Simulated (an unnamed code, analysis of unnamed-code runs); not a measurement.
## The complex V_Li-O_Cl in LiCl (Fm-3m) at charge 0

Aim: the structure, spin and electronic states of V_Li-O_Cl in LiCl (Fm-3m) with charge 0. The model is a cell of 54 host atoms with 1 site emptied and 1 O put on a site of the host.

Calculated with the unnamed code; plane-wave PAW DFT, PBE; relaxation and single points of a defect supercell.

## (1) Set-up

The cell holds 53 atoms: 26 Li, 26 Cl and 1 O. Its edges and angles: a = 10.923 Å, b = 10.923 Å, c = 10.923 Å, α = 60.0°, β = 60.0°, γ = 60.0°. It derives from LiCl (space group Fm-3m). Nearest the centre at fractional (0.583, 0.583, 0.417): O28 at 1.29 Å, Cl32 at 2.88 Å, Cl44 at 2.88 Å, Li35 at 2.88 Å, Li47 at 2.88 Å, Cl34 at 2.88 Å, Cl46 at 2.88 Å, Li45 at 2.88 Å.

Coordinates:

```xyz
53
Lattice="0.0000 7.7238 7.7238 7.7238 0.0000 7.7238 7.7238 7.7238 0.0000" Properties=species:S:1:pos:R:3 pbc="T T T"
Li    0.0000    0.0000    0.0000
Cl    2.5746    2.5746    2.5746
Li    2.5746    2.5746    0.0000
Cl    5.1492    5.1492    2.5746
Li    5.1492    5.1492    0.0000
Cl    7.7238    7.7238    2.5746
Li    2.5746    0.0000    2.5746
Cl    5.1492    2.5746    5.1492
Li    5.1492    2.5746    2.5746
Cl    7.7238    5.1492    5.1492
Li    7.7238    5.1492    2.5746
Cl   10.2984    7.7238    5.1492
Li    5.1492    0.0000    5.1492
Cl    7.7238    2.5746    7.7238
Li    7.7238    2.5746    5.1492
Cl   10.2984    5.1492    7.7238
Li   10.2984    5.1492    5.1492
Cl   12.8730    7.7238    7.7238
Li    0.0000    2.5746    2.5746
Cl    2.5746    5.1492    5.1492
Li    2.5746    5.1492    2.5746
Cl    5.1492    7.7238    5.1492
Li    5.1492    7.7238    2.5746
Cl    7.7238   10.2984    5.1492
Li    2.5746    2.5746    5.1492
Cl    5.1492    5.1492    7.7238
Li    5.1492    5.1492    5.1492
O     7.7238    7.7238    7.7238
Li    7.7238    7.7238    5.1492
Cl   10.2984   10.2984    7.7238
Li    5.1492    2.5746    7.7238
Cl    7.7238    5.1492   10.2984
Li    7.7238    5.1492    7.7238
Cl   10.2984    7.7238   10.2984
Li   10.2984    7.7238    7.7238
Cl   12.8730   10.2984   10.2984
Li    0.0000    5.1492    5.1492
Cl    2.5746    7.7238    7.7238
Li    2.5746    7.7238    5.1492
Cl    5.1492   10.2984    7.7238
Li    5.1492   10.2984    5.1492
Cl    7.7238   12.8730    7.7238
Li    2.5746    5.1492    7.7238
Cl    5.1492    7.7238   10.2984
Li    5.1492    7.7238    7.7238
Cl    7.7238   10.2984   10.2984
Li    7.7238   10.2984    7.7238
Cl   10.2984   12.8730   10.2984
Li    5.1492    5.1492   10.2984
Cl    7.7238    7.7238   12.8730
Cl   10.2984   10.2984   12.8730
Li   10.2984   10.2984   10.2984
Cl   12.8730   12.8730   12.8730
```

Known beforehand: the electronic dielectric constant, 3.15, and the static one, 9.35, computed on the host (DFPT, PBEsol, on the LDA cell), and a cell off the functional's own equilibrium shifts the ionic part.

The cell's shortest repeat is 10.9 Å.

The run is spin-polarised, with the moment locked to 2 μB.

## (2) Geometry, PBE

Random displacements of about 0.05 Å break the site symmetry at the start, so that the relaxation can reach a distorted minimum if there is one. Forces are taken at the zone centre alone. The moment is locked at 2 μB to get this spin state; other moments, where tried, are runs of their own.

File q0_M2.relax_smeared/input.yaml:

```yaml
crystal:
  lattice:
    - [0.0, 2.57460719, 2.57460719]
    - [2.57460719, 0.0, 2.57460719]
    - [2.57460719, 2.57460719, 0.0]
  atoms:
    - { symbol: Li, position: [0.0, 0.0, 0.0] }
    - { symbol: Cl, position: [0.5, 0.5, 0.5] }
  supercell: [3, 3, 3]
  defects: [{ vacancy: 50 }, { substitution: { at: 27, symbol: O } }]
basis:
  ecutwfc: 420
  xc_grid: 2
hamiltonian:
  xc: pbe
  pseudopotentials: { kind: paw, paw: { folder: soft_1 } }
kpoints:
  mp_grid: { grid: [1, 1, 1] }
magnetization:
  spin_polarized: true
  initial_magnetization: 2
  spin_locking: { lock_magnetization: hard }
scf:
  occupations: { method: fermi_dirac, width: 0.01 }
  max_iter: 60
output:
  forces: true
  charged_corrections:
    epsilon: 3.15
    static_epsilon: 9.35
    defect_position: [0.583333, 0.583333, 0.416667]
relax:
  f_tol: 0.01
  max_steps: 80
  random_displacement: { amplitude: 0.05, seed: 6705 }
checkpoint:
  write: "../q0_M2.relax_smeared.run"
  compress: false
  write_wavefunctions: true
  write_every: 100000
```

On the command line:

```bash
$ dft run input.yaml --threads 4 --pin off --max-ram 7536MiB --backend cpu --events-out ev --progress --plain --runs-dir out
```

Numbers of over 12 decimals in the logs are rounded to 6 here.

The log of the run:

```text
[... repeated set-up lines and file paths are left out, and long positions are rounded to six places ...]
Engine: dft, aarch64-unknown-linux-gnu
Pseudopotentials: kind: paw
Pseudopotential: Li, paw, valence charge 3, recommended cutoff 420 eV (normal), soft_1/Li.paw
Pseudopotential: Cl, paw, valence charge 7, recommended cutoff 420 eV (normal), soft_1/Cl.paw
Pseudopotential: O, paw, valence charge 6, recommended cutoff 420 eV (normal), soft_1/O.paw
Functional definition: PBE
  parameter kappa = 0.804
  parameter beta = 0.066725
  exchange = pbe_x(kappa = kappa, mu = beta*pi^2/3)
  correlation = pbe_c(beta = beta)
Crystal: 53 atoms, lattice volume = 921.567 Å³
Basis set: ecut = 420 eV, 18053 PW (Γ), exchange–correlation on 150×150×150 points (8 copies of the dense FFT grid, shifted against one another)
Bands: 187, of which v1, the nominal top of the filled ones, is band 133 counted from 1 (132 counted from 0)
Symmetry: 1 space group operations
k-points: 1
Non-local potential: Li, projectors of the file, l = 0: 3, l = 1: 2, l = 2: 1
Non-local potential: Cl, projectors of the file, l = 0: 2, l = 1: 2, l = 2: 1
Non-local potential: O, projectors of the file, l = 0: 2, l = 1: 2, l = 2: 1
PAW form: soft (Blöchl's): semilocal exchange-correlation on the pseudo side does not see the compensation charge
PAW one-centre angular grid: Li, 110 points (default); XC on 96 Gauss nodes
PAW one-centre angular grid: Cl, 110 points (default); XC on 64 Gauss nodes
PAW one-centre angular grid: O, 110 points (default); XC on 64 Gauss nodes
Initial density: superposition of atomic densities (chi_scale 0.1, normalization cell, long waves kept (reshape's long-wave potential 0.20 eV rms))
Starting moments: Σ|m| = 2 μB on 53 of 53 sites
Initial wavefunctions: pseudopotential atomic-orbital guess
Functional: x = pbe(κ = 0.804, μ = 0.219515), c = pbe(β = 0.066725)
SCF iter   1: F=—  HF=-34043.742305 eV  |F-HF|=—  |Δ(HF+E_count)|=         —  Δρ=3.30e-2 (↑1.37e-2 ↓3.30e-2)  dr2=1.37e1  dr2_m=2.64e0  M=2.000 μB ∫|m|=2.038 μB  β_m=0.30  ethr=3.10e-3  ⟨swp⟩=7.0  Hψ=1734  notcnv=0  defer=64
preconditioner: auto → Resta (q_TF=auto, 2.218 Å⁻¹)  ε∞=3.0  [insulator: Δε(μ)=0.037 eV  Ē_g=12.506 eV  σ=0.010 eV  W_gap=0.73  n_scr=168 (ndim 8)  ℏωp=17.9 eV  f_vac=0.001  D(μ)=23.71/eV (n_scr^D=168)  ε∞_Penn≈3.0]
spin=Collinear: Resta preconditioning applied to the charge; magnetization (m = ρ↑ − ρ↓) channel mixes plain (no charge-response kernel on spin).
SCF iter   2: F=—  HF=-34044.220999 eV  |F-HF|=—  |Δ(HF+E_count)|=   4.79e-1  Δρ=2.68e-2 (↑1.44e-2 ↓2.68e-2)  dr2=2.22e1  dr2_m=5.31e-1  M=2.000 μB ∫|m|=2.086 μB  β_m=0.27  ethr=3.10e-3  ⟨swp⟩=2.0  Hψ=666  notcnv=0  defer=88
SCF iter   3: F=—  HF=-34044.264514 eV  |F-HF|=—  |Δ(HF+E_count)|=   4.35e-2  Δρ=2.68e-2 (↑8.95e-3 ↓2.68e-2)  dr2=8.83e0  dr2_m=1.78e0  M=2.000 μB ∫|m|=2.062 μB  β_m=0.13  ethr=3.10e-3  ⟨swp⟩=2.0  Hψ=553  notcnv=0  defer=88
SCF iter   4: F=—  HF=-34044.141571 eV  |F-HF|=—  |Δ(HF+E_count)|=   1.23e-1  Δρ=2.22e-2 (↑7.23e-3 ↓2.22e-2)  dr2=6.17e0  dr2_m=1.29e0  M=2.000 μB ∫|m|=2.071 μB  β_m=0.32  ethr=3.10e-3  ⟨swp⟩=1.0  Hψ=432  notcnv=0  defer=88
SCF iter   5: F=—  HF=-34043.833557 eV  |F-HF|=—  |Δ(HF+E_count)|=   3.08e-1  Δρ=1.03e-2 (↑3.00e-3 ↓1.03e-2)  dr2=1.55e0  dr2_m=2.90e-1  M=2.000 μB ∫|m|=2.103 μB  β_m=0.47  ethr=2.32e-3  ⟨swp⟩=2.0  Hψ=484  notcnv=0  defer=88
SCF iter   6: F=—  HF=-34043.991759 eV  |F-HF|=—  |Δ(HF+E_count)|=   1.58e-1  Δρ=1.87e-2 (↑6.29e-4 ↓1.87e-2)  dr2=6.12e0  dr2_m=7.35e-1  M=2.000 μB ∫|m|=2.180 μB  β_m=0.73  ethr=5.81e-4  ⟨swp⟩=4.0  Hψ=493  notcnv=0  defer=92  recentre
SCF iter   7: F=—  HF=-34043.870426 eV  |F-HF|=—  |Δ(HF+E_count)|=   1.21e-1  Δρ=1.46e-2 (↑6.46e-4 ↓1.46e-2)  dr2=3.22e0  dr2_m=4.44e-1  M=2.000 μB ∫|m|=2.145 μB  β_m=0.72  ethr=5.81e-4  ⟨swp⟩=1.0  Hψ=355  notcnv=0  defer=92
SCF iter   8: F=—  HF=-34043.870526 eV  |F-HF|=—  |Δ(HF+E_count)|=   1.00e-4  Δρ=1.12e-2 (↑6.15e-4 ↓1.12e-2)  dr2=2.18e0  dr2_m=2.65e-1  M=2.000 μB ∫|m|=2.135 μB  β_m=0.16  ethr=5.81e-4  ⟨swp⟩=2.0  Hψ=395  notcnv=0  defer=92
SCF iter   9: F=—  HF=-34043.835515 eV  |F-HF|=—  |Δ(HF+E_count)|=   3.50e-2  Δρ=9.96e-3 (↑8.04e-4 ↓9.96e-3)  dr2=1.14e0  dr2_m=1.87e-1  M=2.000 μB ∫|m|=2.101 μB  β_m=0.45  ethr=5.81e-4  ⟨swp⟩=2.0  Hψ=575  notcnv=0  defer=92
SCF iter  10: F=—  HF=-34043.823056 eV  |F-HF|=—  |Δ(HF+E_count)|=   1.25e-2  Δρ=6.12e-3 (↑4.09e-4 ↓6.12e-3)  dr2=4.46e-1  dr2_m=7.22e-2  M=2.000 μB ∫|m|=2.089 μB  β_m=0.73  ethr=4.30e-4  ⟨swp⟩=1.5  Hψ=365  notcnv=0  defer=92
SCF iter  11: F=—  HF=-34043.822220 eV  |F-HF|=—  |Δ(HF+E_count)|=   8.35e-4  Δρ=1.03e-3 (↑3.69e-4 ↓1.03e-3)  dr2=2.39e-2  dr2_m=1.70e-3  M=2.000 μB ∫|m|=2.084 μB  β_m=0.60  ethr=1.68e-4  ⟨swp⟩=2.0  Hψ=502  notcnv=0  defer=92
SCF iter  12: F=—  HF=-34043.826908 eV  |F-HF|=—  |Δ(HF+E_count)|=   4.69e-3  Δρ=6.59e-3 (↑8.67e-5 ↓6.59e-3)  dr2=7.30e-1  dr2_m=9.08e-2  M=2.000 μB ∫|m|=2.100 μB  β_m=0.60  ethr=8.99e-6  ⟨swp⟩=3.5  Hψ=597  notcnv=0  defer=92
SCF iter  13: F=—  HF=-34043.822932 eV  |F-HF|=—  |Δ(HF+E_count)|=   3.98e-3  Δρ=4.14e-3 (↑5.05e-5 ↓4.14e-3)  dr2=2.34e-1  dr2_m=3.62e-2  M=2.000 μB ∫|m|=2.086 μB  β_m=0.60  ethr=8.99e-6  ⟨swp⟩=4.0  Hψ=528  notcnv=0  defer=92
SCF iter  14: F=—  HF=-34043.821564 eV  |F-HF|=—  |Δ(HF+E_count)|=   1.37e-3  Δρ=2.62e-3 (↑3.68e-5 ↓2.62e-3)  dr2=1.01e-1  dr2_m=1.45e-2  M=2.000 μB ∫|m|=2.084 μB  β_m=0.80  ethr=8.99e-6  ⟨swp⟩=2.0  Hψ=502  notcnv=0  defer=92
SCF iter  15: F=—  HF=-34043.821107 eV  |F-HF|=—  |Δ(HF+E_count)|=   4.58e-4  Δρ=1.29e-3 (↑5.01e-5 ↓1.29e-3)  dr2=2.75e-2  dr2_m=3.49e-3  M=2.000 μB ∫|m|=2.083 μB  β_m=0.71  ethr=8.99e-6  ⟨swp⟩=2.0  Hψ=395  notcnv=0  defer=92
SCF iter  16: F=—  HF=-34043.821008 eV  |F-HF|=—  |Δ(HF+E_count)|=   9.85e-5  Δρ=7.24e-4 (↑5.66e-5 ↓7.24e-4)  dr2=9.42e-3  dr2_m=1.02e-3  M=2.000 μB ∫|m|=2.083 μB  β_m=0.54  ethr=8.99e-6  ⟨swp⟩=2.0  Hψ=399  notcnv=0  defer=92
SCF iter  17: F=—  HF=-34043.820719 eV  |F-HF|=—  |Δ(HF+E_count)|=   2.89e-4  Δρ=4.68e-4 (↑3.18e-5 ↓4.68e-4)  dr2=3.19e-3  dr2_m=4.65e-4  M=2.000 μB ∫|m|=2.083 μB  β_m=0.63  ethr=3.54e-6  ⟨swp⟩=2.0  Hψ=284  notcnv=0  defer=92
SCF iter  18: F=—  HF=-34043.820734 eV  |F-HF|=—  |Δ(HF+E_count)|=   1.48e-5  Δρ=4.01e-4 (↑2.42e-5 ↓4.01e-4)  dr2=2.54e-3  dr2_m=3.28e-4  M=2.000 μB ∫|m|=2.083 μB  β_m=0.56  ethr=1.20e-6  ⟨swp⟩=1.0  Hψ=282  notcnv=0  defer=92
SCF iter  19: F=—  HF=-34043.820746 eV  |F-HF|=—  |Δ(HF+E_count)|=   1.16e-5  Δρ=3.24e-4 (↑1.61e-5 ↓3.24e-4)  dr2=1.59e-3  dr2_m=2.13e-4  M=2.000 μB ∫|m|=2.083 μB  β_m=0.11  ethr=9.55e-7  ⟨swp⟩=2.0  Hψ=284  notcnv=0  defer=92
[...]
SCF iter   1: F=—  HF=-34044.337128 eV  |F-HF|=—  |Δ(HF+E_count)|=         —  Δρ=2.88e-3 (↑2.38e-4 ↓2.88e-3)  dr2=1.30e-1  dr2_m=1.74e-2  M=2.000 μB ∫|m|=2.085 μB  β_m=0.30  ethr=9.31e-5  ⟨swp⟩=5.0  Hψ=774  notcnv=0  defer=73
SCF iter   2: F=—  HF=-34044.397976 eV  |F-HF|=—  |Δ(HF+E_count)|=   6.08e-2  Δρ=9.28e-3 (↑6.68e-4 ↓9.28e-3)  dr2=1.54e0  dr2_m=1.65e-1  M=2.000 μB ∫|m|=2.129 μB  β_m=0.15  ethr=4.89e-5  ⟨swp⟩=2.5  Hψ=658  notcnv=0  defer=91  recentre
SCF iter   3: F=—  HF=-34044.335016 eV  |F-HF|=—  |Δ(HF+E_count)|=   6.30e-2  Δρ=5.68e-4 (↑2.14e-4 ↓5.68e-4)  dr2=4.07e-3  dr2_m=5.87e-4  M=2.000 μB ∫|m|=2.083 μB  β_m=0.17  ethr=4.89e-5  ⟨swp⟩=2.0  Hψ=508  notcnv=0  defer=91
SCF iter   4: F=—  HF=-34044.335052 eV  |F-HF|=—  |Δ(HF+E_count)|=   3.61e-5  Δρ=3.45e-4 (↑1.71e-4 ↓3.45e-4)  dr2=1.36e-3  dr2_m=3.00e-4  M=2.000 μB ∫|m|=2.083 μB  β_m=0.37  ethr=1.53e-6  ⟨swp⟩=1.5  Hψ=357  notcnv=0  defer=91
SCF iter   5: F=—  HF=-34044.335421 eV  |F-HF|=—  |Δ(HF+E_count)|=   3.69e-4  Δρ=2.47e-4 (↑6.21e-5 ↓2.47e-4)  dr2=8.89e-4  dr2_m=1.28e-4  M=2.000 μB ∫|m|=2.083 μB  β_m=0.41  ethr=5.11e-7  ⟨swp⟩=2.0  Hψ=468  notcnv=0  defer=91
SCF iter   6: F=—  HF=-34044.335460 eV  |F-HF|=—  |Δ(HF+E_count)|=   3.85e-5  Δρ=1.52e-4 (↑3.61e-5 ↓1.52e-4)  dr2=3.74e-4  dr2_m=4.64e-5  M=2.000 μB ∫|m|=2.083 μB  β_m=0.40  ethr=3.34e-7  ⟨swp⟩=1.0  Hψ=283  notcnv=0  defer=91
SCF iter   7: F=—  HF=-34044.335496 eV  |F-HF|=—  |Δ(HF+E_count)|=   3.65e-5  Δρ=1.12e-4 (↑1.35e-5 ↓1.12e-4)  dr2=1.99e-4  dr2_m=2.69e-5  M=2.000 μB ∫|m|=2.082 μB  β_m=0.32  ethr=1.41e-7  ⟨swp⟩=2.0  Hψ=285  notcnv=0  defer=91
SCF iter   8: F=—  HF=-34044.335491 eV  |F-HF|=—  |Δ(HF+E_count)|=   5.30e-6  Δρ=1.06e-4 (↑7.32e-6 ↓1.06e-4)  dr2=1.64e-4  dr2_m=2.38e-5  M=2.000 μB ∫|m|=2.082 μB  β_m=0.52  ethr=7.50e-8  ⟨swp⟩=1.0  Hψ=283  notcnv=0  defer=91
SCF iter   9: F=—  HF=-34044.335497 eV  |F-HF|=—  |Δ(HF+E_count)|=   6.24e-6  Δρ=5.49e-5 (↑4.02e-6 ↓5.49e-5)  dr2=4.48e-5  dr2_m=6.19e-6  M=2.000 μB ∫|m|=2.082 μB  β_m=0.47  ethr=6.16e-8  ⟨swp⟩=1.0  Hψ=283  notcnv=0  defer=91
SCF iter  10: F=—  HF=-34044.335324 eV  |F-HF|=—  |Δ(HF+E_count)|=   1.73e-4  Δρ=7.86e-6 (↑1.46e-6 ↓7.86e-6)  dr2=8.02e-7  dr2_m=1.40e-7  M=2.000 μB ∫|m|=2.082 μB  β_m=0.56  ethr=1.68e-8  ⟨swp⟩=1.0  Hψ=330  notcnv=0  defer=91
SCF iter  11: F=—  HF=-34044.335324 eV  |F-HF|=—  |Δ(HF+E_count)|=   4.85e-8  Δρ=2.93e-6 (↑9.51e-7 ↓2.93e-6)  dr2=1.25e-7  dr2_m=2.09e-8  M=2.000 μB ∫|m|=2.082 μB  β_m=0.64  ethr=3.01e-10  ⟨swp⟩=2.0  Hψ=497  notcnv=0  defer=91
iter 12 did not close the SCF: its close was put off for a magnetic moment that had not settled (scf_convergence_deferred on its scf_iter line)
SCF iter  12: F=-34044.335324 eV  HF=-34044.335324 eV  |F-HF|=3.97e-8  |Δ(HF+E_count)|=   9.18e-9  Δρ=2.02e-6 (↑4.46e-7 ↓2.02e-6)  dr2=5.52e-8  dr2_m=8.39e-9  M=2.000 μB ∫|m|=2.082 μB  β_m=0.60  ethr=3.76e-11  ⟨swp⟩=3.0  Hψ=863  notcnv=0
iter 13 did not close the SCF: its close was put off for a magnetic moment that had not settled (scf_convergence_deferred on its scf_iter line)
SCF iter  13: F=-34044.335324 eV  HF=-34044.335324 eV  |F-HF|=3.76e-8  |Δ(HF+E_count)|=   2.14e-9  Δρ=1.79e-6 (↑1.81e-7 ↓1.79e-6)  dr2=4.68e-8  dr2_m=6.42e-9  M=2.000 μB ∫|m|=2.082 μB  β_m=0.56  ethr=2.07e-11  ⟨swp⟩=1.5  Hψ=960  notcnv=0
SCF iter  14: F=-34044.335324 eV  HF=-34044.335324 eV  |F-HF|=1.04e-8  |Δ(HF+E_count)|=  4.37e-11  Δρ=9.82e-7 (↑9.77e-8 ↓9.82e-7)  dr2=1.33e-8  dr2_m=2.01e-9  M=2.000 μB ∫|m|=2.082 μB  ethr=1.76e-11  ⟨swp⟩=1.5  Hψ=719  notcnv=0
SCF 16 converged in 14 iterations: F = -34044.335324 eV  dr2 = 1.33e-8
relax step  16: F+E_penalty+E_count = -34044.33532438 eV  Δ(F+E_penalty+E_count) = -2.008e-4 eV  max|allowed force component| = 4.546e-3 eV/Å  Δτ_max = 0.0155 Å  (14 SCF iters, accepted)
NSCF: frozen V_eff on 1 k-points
the band table was solved once a step of the walk had ended and its energy, with any forces and stress, was formed, with the checks that follow a solve (2118 applications of the Hamiltonian). They found nothing against the state; [...]
SCF converged after 14 iterations
Stability checked in part: among states of this total moment the steps that led to this state did not find it unstable. No probe was made; neither looks for a lower state of another moment (fixed_total_moment; see scf.lower_state_search)
Magnetization: 2.0000 μB (134.0000 up, 132.0000 down)
Absolute magnetization: 2.0821 μB (∫|ρ↑−ρ↓|, with the PAW one-centre terms)
Spin contamination: 0.0046 ħ² per cell (⟨S²⟩ above its minimum at these occupations)
Per-site moments (μB) at R_I (Å): [(0.000685204, 1.024305), (0.011198, 1.056925), (4.120879837258971e-5, 1.031444), [... 50 left out ...]
Free energy (F): -34044.335324 eV
Harris-Foulkes:  -34044.335324 eV  (|F-HF|=1.04e-8)
Internal energy: -34044.324175 eV  (E = F + TS)
E sigma→0 (E₀):  -34044.329750 eV
Entropy (-TS):   -0.011149 eV (-0.210 meV/atom)
Fermi energy:    1.472283 (↑ 4.479166, ↓ 1.472175) eV
--- Per-component energies (eV) ---
  E_band       = -2792.101473
  E_kinetic    = 4582.959405
  E_local      = -9233.176864  (includes V_loc(G=0)·N_el)
  E_nonlocal   = 352.147339
  E_hartree    = 2763.978742
  E_xc         = -3117.987701
  E_vxc        = -3445.697947  (∫ρ·V_xc dr)
  E_paw        = -17927.969352  (= ΣΔE_a)
  E_vpaw       = -576.299819  (= ΣTr[D̂ρ^β])
  E_aug_tail   = 0.010068  (compensation charges beyond the density's cutoff)
  E_ewald      = -11464.285811
  E_smearing   = -0.011149  (= −TS)
  E_closure    = 0.000000  (closes the sum)
  Σ components = -34044.335324   (vs F -34044.335324, Δ=0.00e0)
--- Forces (eV/Å), atoms counted from 1 ---
  atom   1  Li    -0.00034924     0.00022081     0.00034749
  atom   2  Cl    -0.00036315     0.00016952     0.00023802
  [... 25 atoms left out ...]
  atom  28  O     -0.00242918    -0.00051121    -0.00035235
  [... 3 atoms left out ...]
  atom  32  Cl    -0.00000997     0.00020964     0.00042363
  atom  33  Li     0.00056292     0.00068524     0.00020744
  atom  34  Cl     0.00248559    -0.00011635    -0.00021285
  atom  35  Li     0.00026100     0.00049010     0.00106996
  [... 8 atoms left out ...]
  atom  44  Cl    -0.00085340    -0.00010089     0.00154538
  atom  45  Li    -0.00140622    -0.00003875     0.00184973
  atom  46  Cl     0.00005428     0.00010433     0.00053154
  atom  47  Li     0.00126589    -0.00043655     0.00012616
  [... 4 atoms left out ...]
  atom  52  Li    -0.00071394    -0.00103107    -0.00103254
  [... 1 atom left out ...]
  max |Σ_I F_I| component: 1.55e-5 eV/Å
--- Band table (eV) ---
  k-point 0 ↑: bands = ["-42.2608", "-42.2604", "-42.2505", "-42.2504", [... 179 left out ...] "11.5563", "11.5659", "11.6760", "11.6887"]
  k-point 0 ↓: bands = ["-42.2610", "-42.2606", "-42.2506", "-42.2505", [... 179 left out ...] "11.5748", "11.5850", "11.6885", "11.6974"]
--- Relaxed structure (16 steps of the walk, 16 accepted, 0 SCFs on fresh bases) ---
  F+E_penalty+E_count = -34044.33532438 eV   max|allowed force component| = 4.546e-3 eV/Å
  atoms:
    - { symbol: Li, position: [0.000841, -0.005771, -0.001909] }
    - { symbol: Cl, position: [0.167037, 0.168419, 0.163578] }
    [... 25 atoms left out ...]
    - { symbol: O, position: [0.466142, 0.521625, 0.532821] }
    [... 3 atoms left out ...]
    - { symbol: Cl, position: [0.493775, 0.837204, 0.164379] }
    - { symbol: Li, position: [0.366290, 0.640434, 0.374056] }
    - { symbol: Cl, position: [0.493618, 0.836148, 0.505337] }
    - { symbol: Li, position: [0.338778, 0.668512, 0.660138] }
    [... 8 atoms left out ...]
    - { symbol: Cl, position: [0.845096, 0.494751, 0.153858] }
    - { symbol: Li, position: [0.685797, 0.321047, 0.313157] }
    - { symbol: Cl, position: [0.834582, 0.496413, 0.505165] }
    - { symbol: Li, position: [0.624937, 0.381801, 0.632602] }
    [... 4 atoms left out ...]
    - { symbol: Li, position: [0.667574, 0.666223, 0.663407] }
    [... 1 atom left out ...]
```

The job ended after 3.4 min (4 threads of Arm Neoverse V1, shared host; peak memory 1.3 GiB; 13 min of CPU time).

Step by step:

| step | energy less that of the first step (eV) | largest force component (eV/Å) |
| --- | --- | --- |
| 1 | 0.0000 | 0.3538 |
| 2 | -0.2828 | 0.1298 |
| 3 | -0.4104 | 0.1208 |
| 4 | -0.4478 | 0.0906 |
| 5 | -0.4830 | 0.0654 |
| 6 | -0.4934 | 0.0344 |
| 7 | -0.4956 | 0.0182 |
| 8 | -0.4970 | 0.0271 |
| 9 | -0.4996 | 0.0408 |
| 10 | -0.5010 | 0.0586 |
| 11 | -0.5092 | 0.0413 |
| 12 | -0.5127 | 0.0187 |
| 13 | -0.5137 | 0.0190 |
| 14 | -0.5141 | 0.0123 |
| 15 | -0.5145 | 0.0116 |
| 16 | -0.5147 | 0.0045 |

The atoms that moved most (Å, from the sites as typed, ahead of the random displacement, the mean shift of all atoms taken out):

| atom | dx | dy | dz | length |
| --- | --- | --- | --- | --- |
| Li47 | 0.109 | -0.577 | 0.053 | 0.590 |
| Li33 | 0.109 | 0.577 | 0.053 | 0.590 |
| O28 | 0.418 | 0.000 | -0.094 | 0.428 |
| Li45 | -0.253 | 0.000 | 0.054 | 0.259 |
| Li29 | -0.046 | 0.000 | -0.204 | 0.209 |
| Cl12 | -0.113 | 0.000 | 0.112 | 0.159 |
| Cl44 | -0.142 | 0.000 | 0.051 | 0.151 |
| Cl40 | 0.072 | -0.126 | 0.023 | 0.147 |

The largest force component ends at 0.0045 eV/Å, within the tolerance of 0.01 eV/Å. The energy fell by 0.51 eV, counted from the randomly displaced start.

Neighbours of the ideal centre at the end:

| atom | distance (Å) |
| --- | --- |
| O28 | 1.444 |
| Li47 | 2.344 |
| Li33 | 2.358 |
| Li35 | 2.821 |
| Cl46 | 2.915 |
| Cl34 | 2.923 |
| Cl32 | 2.930 |
| Cl44 | 3.026 |
| Li45 | 3.083 |

(Continued in part 2 of 2.)

[Logs are printed without paths, hosts, clocks, repeated set-up lines and the standing remarks that a program may print on its own settings, such as how far it seeks lower states.]

[Hosts, paths, dates, database ids (printed as entryN), source tags and the programs' standing remarks are cut or masked in the printed files.]

[A defect's name tells the site on which it was built; relaxed atoms can leave that site.]

[For some hosts the program warned that the k-mesh of the response run may be too coarse for force constants and the static dielectric constant; such warnings are not shown here.]
